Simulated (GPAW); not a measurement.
# Cost against accuracy in the optics of BaTe

How far do the settings move the optical read-outs of BaTe? The cell comes from an older database entry, whose edges can differ from later determinations, mostly by under a per cent.

Program: GPAW 26.7.0. Level of theory: DFT, PBE, plane-wave PAW (GPAW data sets), scalar-relativistic, RPA, optical limit. Results are calculated unless marked as measured.

The database entry behind the starting cell differs from later determinations by our own check (about 2.5 % short), so it need not match the best structure at ambient conditions.

## Step 1: The structure

Symmetry: Fm-3m, No. 225, cubic system. The conventional cell has a = 6.820 Å, b = 6.820 Å, c = 6.820 Å, α = 90.00°, β = 90.00°, γ = 90.00°. Nearest to Ba lie 6 Te at 3.41 Å. Nearest to Te lie 6 Ba at 3.41 Å. Farther neighbours and most contacts between anions are not listed.

Coordinates:

```xyz
2
Lattice="0.0000 3.4100 3.4100 3.4100 0.0000 3.4100 3.4100 3.4100 0.0000" Properties=species:S:1:pos:R:3 pbc="T T T"
Ba    0.0000    0.0000    0.0000
Te    3.4100    3.4100    3.4100
```

## Step 2: Bands for the response

The response needs many more empty bands than the density does.

This step: DFT, PBE, plane-wave PAW (GPAW data sets), scalar-relativistic, bands at fixed density (GPAW 26.7.0).

Contents of nscf.py:

```python
from ase.dft.bandgap import bandgap
from gpaw import GPAW, FermiDirac

calc = GPAW('gs.gpw').fixed_density(kpts={'size': (9, 9, 9), 'gamma': True}, nbands=72, convergence={'bands': 66},
                                    occupations=FermiDirac(0.001), txt='nscf.txt')
print('gap (eV)', bandgap(calc, output=None)[0])
print('direct gap (eV)', bandgap(calc, direct=True, output=None)[0])
print('top band over the Fermi level (eV)', min(calc.get_eigenvalues(kpt=k)[65] for k in range(len(calc.get_ibz_k_points()))) - calc.get_fermi_level())
calc.write('full.gpw', mode='all')
```

Started as:

```console
> OMP_NUM_THREADS=1 python nscf.py
```

Numbers of over 12 decimals in the logs are rounded to 6 here.

What it wrote:

```text
Diagonalizing LCAO Hamiltonian
Converting LCAO to pw mode
convergence criteria:
- Maximum integral of absolute [eigenst]ate change: 4e-08 eV^2 / valence electron
maximum number of iterations: 150

SCF iterations
|iter     |      energy | eigst |  dens |
|iter:   1||             | +4.09 |       |
|iter:   2||             | +2.89 |       |
|iter:   3||             | +1.79 |       |
[...]
|iter:  25||             | -6.99 |       |
|iter:  26||             | -7.24 |       |
|iter:  27||             | -7.46c|       |
SCF steps: 27
  __  _  _
 | _ |_)|_||  |
 |__||  | ||/\| - 26.7.0

Versions:
  Python: 3.12.14
  ASE:    3.29.0
  Numpy:  2.5.5
  Scipy:  1.18.1
  Libxc:  7.0.0

Input parameters:
  mode=PW(ecut=500.0),
  convergence={'bands': 66},
  gpts=array([25, 25, 25]),
  kpts=MonkhorstPack(size=(9, 9, 9), gamma=True),
  maxiter=150,
  nbands=72,
  occupations=Occupations(name='fermi-dirac', width=0.001, fixmagmom=False),
  parallel={},
  xc=XC(name='PBE')

--- standard output ---
gap (eV) 1.385864
direct gap (eV) 1.759554
top band over the Fermi level (eV) 38.801824
```

Elapsed: 3.5 min, on 1 thread of Arm Neoverse V1, shared host; peak memory 0.25 GiB.

This step gave:

```
gap on the k-mesh      : 1.386 eV
direct gap on the mesh : 1.760 eV
```

## Step 3: Dielectric function, RPA

Transitions between filled and empty bands, summed over the zone, give the optical response, so mesh, band count and broadening shape it.

The induced potential is part of this response.

This step: DFT, PBE, plane-wave PAW (GPAW data sets), scalar-relativistic, RPA, optical limit (GPAW 26.7.0).

Contents of df.py:

```python
from gpaw.response.df import DielectricFunction

df = DielectricFunction('full.gpw', frequencies={'type': 'nonlinear', 'domega0': 0.03, 'omega2': 8},
                        ecut=50,
                        eta=0.15,
                        nbands=66,
                        txt='df.txt')
for direction in ['x']:
    df.get_dielectric_function(xc='RPA', direction=direction, filename=f'df_{direction}.csv')
```

Started as:

```console
> OMP_NUM_THREADS=1 python df.py
```

What it wrote:

```text
Using integrator: PointIntegrator
NonLinearFrequencyDescriptor(from 0.000 to 72.933 eV, 510 points)
Nonperiodic BCs:  [False False False]
Using integrator: PointIntegrator
NonLinearFrequencyDescriptor(from 0.000 to 72.933 eV, 510 points)
Nonperiodic BCs:  [False False False]

Calculating chi0 body with:
    Ground state adapter containing:
    Number of spins: 1
    Number of kpoints: 729
    Number of irreducible kpoints: 35
    Number of completely occupied states: 8
    Number of partially occupied states: 8

    Linear response parametrization:
    q_c: [0.0, 0.0, 0.0]
[...]
Calculating chi0 optical extensions with:
    Ground state adapter containing:
    Number of spins: 1
    Number of kpoints: 729
    Number of irreducible kpoints: 35
    Number of completely occupied states: 8
    Number of partially occupied states: 8

    Linear response parametrization:
    Number of frequency points: 510
    Planewave cutoff: 50.0
    Number of bands: 66
    Number of planewaves: 59
    Broadening (eta): 0.15
Integrating chi0 head and wings.

Symmetries of q_c:
    Direct symmetries (Uq -> q): 48
    Indirect symmetries (TUq -> q): 0
In total 48 allowed symmetries.

35 groups of equivalent kpoints. 95.198903% reduction.

Integral kind: spectral function wings
```

Elapsed: 16 s, on 1 thread; peak memory 0.32 GiB.

This step gave:

| Item | Value |
| --- | --- |
| electronic dielectric constant ε∞, mean over x, y and z (by symmetry where fewer were run) | 5.962 |
| main peak of Im epsilon, first axis | 5.047 eV |

The Im ε, E ∥ x has structure finer than the step of the table below, so its rows give means over 0.25 eV, whole bins alone (the curve runs from 0 to 14.0 eV). Peaks (eV: height): 4.561: 6.82, 5.029: 7.30, 6.073: 7.25.

Values under the direct gap are tails of Lorentzian lines. Table of Im ε, E ∥ x by photon energy; means over each step:

photon energy (eV), Im ε, E ∥ x and a bar:
```
     0.25       0.02 
     0.50       0.05 
     0.75       0.09 
     1.00       0.14 
     1.25       0.23 #
     1.50       0.47 ##
     1.75       1.14 #####
     2.00       1.68 #######
     2.25       2.49 ###########
     2.50       2.55 ###########
     2.75       2.82 ############
     3.00       3.29 ##############
     3.25       3.69 ################
     3.50       4.11 ##################
     3.75       4.71 ####################
     4.00       4.74 ####################
     4.25       5.41 #######################
     4.50       6.35 ###########################
     4.75       5.95 #########################
     5.00       6.95 ##############################
     5.25       6.96 ##############################
     5.50       6.34 ###########################
     5.75       6.33 ###########################
     6.00       7.00 ##############################
     6.25       6.81 #############################
     6.50       5.99 ##########################
     6.75       5.71 ########################
     7.00       5.03 ######################
     7.25       4.45 ###################
     7.50       3.08 #############
     7.75       2.48 ###########
     8.00       2.25 ##########
     8.25       1.62 #######
     8.50       1.64 #######
     8.75       1.50 ######
     9.00       1.08 #####
     9.25       1.16 #####
     9.50       1.57 #######
     9.75       1.70 #######
    10.00       1.23 #####
    10.25       1.03 ####
    10.50       1.07 ####
    10.75       0.93 ####
    11.00       0.78 ###
    11.25       0.66 ###
    11.50       0.61 ###
    11.75       0.62 ###
    12.00       0.64 ###
    12.25       0.68 ###
    12.50       0.78 ###
    12.75       0.76 ###
    13.00       0.80 ###
    13.25       0.97 ####
    13.50       1.04 ####
    13.75       0.91 ####
```

## Step 4: Scissors of 0.4 eV

A scissors shift moves all empty bands up rigidly, as a cheap stand-in for the quasiparticle correction.

df.py, as its differences from that of step 3:

```diff
@@ -6,2 +6,3 @@
                         nbands=66,
+                        eshift=0.4,
                         txt='df.txt')
```

Started as:

```console
> OMP_NUM_THREADS=1 python df.py
```

What it wrote:

```text
Using integrator: PointIntegrator
NonLinearFrequencyDescriptor(from 0.000 to 72.933 eV, 510 points)
Nonperiodic BCs:  [False False False]
Using integrator: PointIntegrator
NonLinearFrequencyDescriptor(from 0.000 to 72.933 eV, 510 points)
Nonperiodic BCs:  [False False False]

Calculating chi0 body with:
    Ground state adapter containing:
    Number of spins: 1
    Number of kpoints: 729
    Number of irreducible kpoints: 35
    Number of completely occupied states: 8
    Number of partially occupied states: 8

    Linear response parametrization:
    q_c: [0.0, 0.0, 0.0]
[...]
Calculating chi0 optical extensions with:
    Ground state adapter containing:
    Number of spins: 1
    Number of kpoints: 729
    Number of irreducible kpoints: 35
    Number of completely occupied states: 8
    Number of partially occupied states: 8

    Linear response parametrization:
    Number of frequency points: 510
    Planewave cutoff: 50.0
    Number of bands: 66
    Number of planewaves: 59
    Broadening (eta): 0.15
Integrating chi0 head and wings.

Symmetries of q_c:
    Direct symmetries (Uq -> q): 48
    Indirect symmetries (TUq -> q): 0
In total 48 allowed symmetries.

35 groups of equivalent kpoints. 95.198903% reduction.

Integral kind: spectral function wings
```

Wall time 17 s (1 thread); peak memory 0.32 GiB.

Numbers from this step:

```
electronic dielectric constant ε∞, mean over x, y and z (by symmetry where fewer were run) : 5.575
main peak of Im epsilon, first axis                                                        : 5.449 eV
```

The Im ε has structure finer than the step of the table below, so its rows give means over 0.5 eV, whole bins alone (the curve runs from 0 to 14.0 eV). Peaks (eV: height): base run 4.56: 6.82, 5.03: 7.30, 6.07: 7.25; scissors of 0.4 eV 4.98: 6.82, 5.47: 7.34, 6.44: 7.26.

The runs together. Im ε against photon energy; means over each step:

```tsv
photon energy (eV)	base run	scissors of 0.4 eV
0.5	0.0533	0.0357
1.0	0.141	0.0840
1.5	0.549	0.185
2.0	1.75	0.766
2.5	2.62	2.04
3.0	3.25	2.68
3.5	4.20	3.46
4.0	4.88	4.40
4.5	6.07	5.04
5.0	6.67	6.15
5.5	6.48	6.94
6.0	6.82	6.38
6.5	6.12	6.92
7.0	5.11	5.93
7.5	3.22	4.84
8.0	2.16	2.87
8.5	1.60	1.99
9.0	1.16	1.59
9.5	1.54	1.13
10.0	1.27	1.64
10.5	1.04	1.16
11.0	0.782	1.02
11.5	0.615	0.736
12.0	0.644	0.621
12.5	0.757	0.663
13.0	0.815	0.773
13.5	1.01	0.879
```

ε∞ goes from 5.96 to 5.58 and the main peak goes from 5.05 to 5.45 eV, at about the same cost with the bands' step included (this step alone took 17 s, against 16 s).

## Step 5: Scissors of 0.8 eV

df.py, as its differences from that of step 4:

```diff
@@ -6,3 +6,3 @@
                         nbands=66,
-                        eshift=0.4,
+                        eshift=0.8,
                         txt='df.txt')
```

Started as:

```console
> OMP_NUM_THREADS=1 python df.py
```

What it wrote:

```text
Using integrator: PointIntegrator
NonLinearFrequencyDescriptor(from 0.000 to 72.933 eV, 510 points)
Nonperiodic BCs:  [False False False]
Using integrator: PointIntegrator
NonLinearFrequencyDescriptor(from 0.000 to 72.933 eV, 510 points)
Nonperiodic BCs:  [False False False]

Calculating chi0 body with:
    Ground state adapter containing:
    Number of spins: 1
    Number of kpoints: 729
    Number of irreducible kpoints: 35
    Number of completely occupied states: 8
    Number of partially occupied states: 8

    Linear response parametrization:
    q_c: [0.0, 0.0, 0.0]
[...]
Calculating chi0 optical extensions with:
    Ground state adapter containing:
    Number of spins: 1
    Number of kpoints: 729
    Number of irreducible kpoints: 35
    Number of completely occupied states: 8
    Number of partially occupied states: 8

    Linear response parametrization:
    Number of frequency points: 510
    Planewave cutoff: 50.0
    Number of bands: 66
    Number of planewaves: 59
    Broadening (eta): 0.15
Integrating chi0 head and wings.

Symmetries of q_c:
    Direct symmetries (Uq -> q): 48
    Indirect symmetries (TUq -> q): 0
In total 48 allowed symmetries.

35 groups of equivalent kpoints. 95.198903% reduction.

Integral kind: spectral function wings
```

Wall time 17 s (1 thread); peak memory 0.32 GiB.

Numbers from this step:

- electronic dielectric constant ε∞, mean over x, y and z (by symmetry where fewer were run): 5.256
- main peak of Im epsilon, first axis: 5.850 eV

The Im ε has structure finer than the step of the table below, so its rows give means over 0.5 eV, whole bins alone (the curve runs from 0 to 14.0 eV). Peaks (eV: height): base run 4.56: 6.82, 5.03: 7.30, 6.07: 7.25; scissors of 0.8 eV 5.37: 6.86, 5.87: 7.35, 6.87: 7.30.

The runs together. Im ε against photon energy; means over each step:

```tsv
photon energy (eV)	base run	scissors of 0.8 eV
0.5	0.0533	0.0257
1.0	0.141	0.0574
1.5	0.549	0.108
2.0	1.75	0.235
2.5	2.62	0.989
3.0	3.25	2.28
3.5	4.20	2.80
4.0	4.88	3.65
4.5	6.07	4.52
5.0	6.67	5.31
5.5	6.48	6.29
6.0	6.82	7.01
6.5	6.12	6.39
7.0	5.11	6.91
7.5	3.22	5.71
8.0	2.16	4.53
8.5	1.60	2.64
9.0	1.16	1.83
9.5	1.54	1.53
10.0	1.27	1.17
10.5	1.04	1.66
11.0	0.782	1.10
11.5	0.615	0.975
12.0	0.644	0.698
12.5	0.757	0.634
13.0	0.815	0.688
13.5	1.01	0.783
```

ε∞ goes from 5.96 to 5.26 and the main peak goes from 5.05 to 5.85 eV, at about the same cost with the bands' step included (this step alone took 17 s, against 16 s).

## Step 6: Scissors of 1.2 eV

The gap is opened by hand; the transitions move up and the static response falls.

df.py, as its differences from that of step 5:

```diff
@@ -6,3 +6,3 @@
                         nbands=66,
-                        eshift=0.8,
+                        eshift=1.2,
                         txt='df.txt')
```

Started as:

```console
> OMP_NUM_THREADS=1 python df.py
```

What it wrote:

```text
Using integrator: PointIntegrator
NonLinearFrequencyDescriptor(from 0.000 to 72.933 eV, 510 points)
Nonperiodic BCs:  [False False False]
Using integrator: PointIntegrator
NonLinearFrequencyDescriptor(from 0.000 to 72.933 eV, 510 points)
Nonperiodic BCs:  [False False False]

Calculating chi0 body with:
    Ground state adapter containing:
    Number of spins: 1
    Number of kpoints: 729
    Number of irreducible kpoints: 35
    Number of completely occupied states: 8
    Number of partially occupied states: 8

    Linear response parametrization:
    q_c: [0.0, 0.0, 0.0]
[...]
Calculating chi0 optical extensions with:
    Ground state adapter containing:
    Number of spins: 1
    Number of kpoints: 729
    Number of irreducible kpoints: 35
    Number of completely occupied states: 8
    Number of partially occupied states: 8

    Linear response parametrization:
    Number of frequency points: 510
    Planewave cutoff: 50.0
    Number of bands: 66
    Number of planewaves: 59
    Broadening (eta): 0.15
Integrating chi0 head and wings.

Symmetries of q_c:
    Direct symmetries (Uq -> q): 48
    Indirect symmetries (TUq -> q): 0
In total 48 allowed symmetries.

35 groups of equivalent kpoints. 95.198903% reduction.

Integral kind: spectral function wings
```

It took 15 s on 1 thread; peak memory 0.32 GiB.

Numbers from this step:

```
electronic dielectric constant ε∞, mean over x, y and z (by symmetry where fewer were run) : 4.987
main peak of Im epsilon, first axis                                                        : 6.248 eV
```

The Im ε has structure finer than the step of the table below, so its rows give means over 0.5 eV, whole bins alone (the curve runs from 0 to 14.0 eV). Peaks (eV: height): base run 4.56: 6.82, 5.03: 7.30, 6.07: 7.25; scissors of 1.2 eV 5.77: 6.88, 6.23: 7.35, 7.27: 7.33.

The runs together. The Im ε by photon energy; means over each step:

```tsv
photon energy (eV)	base run	scissors of 1.2 eV
0.5	0.0533	0.0194
1.0	0.141	0.0421
1.5	0.549	0.0738
2.0	1.75	0.130
2.5	2.62	0.304
3.0	3.25	1.24
3.5	4.20	2.46
4.0	4.88	2.98
4.5	6.07	3.81
5.0	6.67	4.67
5.5	6.48	5.69
6.0	6.82	6.43
6.5	6.12	6.86
7.0	5.11	6.58
7.5	3.22	6.71
8.0	2.16	5.54
8.5	1.60	4.15
9.0	1.16	2.50
9.5	1.54	1.72
10.0	1.27	1.42
10.5	1.04	1.28
11.0	0.782	1.60
11.5	0.615	1.08
12.0	0.644	0.923
12.5	0.757	0.668
13.0	0.815	0.645
13.5	1.01	0.725
```

ε∞ goes from 5.96 to 4.99 and the main peak goes from 5.05 to 6.25 eV, at about the same cost with the bands' step included (this step alone took 15 s, against 16 s).

(Part 1 of 2 ends here.)

[Machine, clock and banner lines and Python warnings are left out of the logs.]

[Logs are printed without paths, hosts, clocks, repeated set-up lines and the standing remarks that a program may print on its own settings, such as how far it seeks lower states.]

[Hosts, paths, dates, database ids (printed as entryN), source tags and the programs' standing remarks are cut or masked in the printed files.]
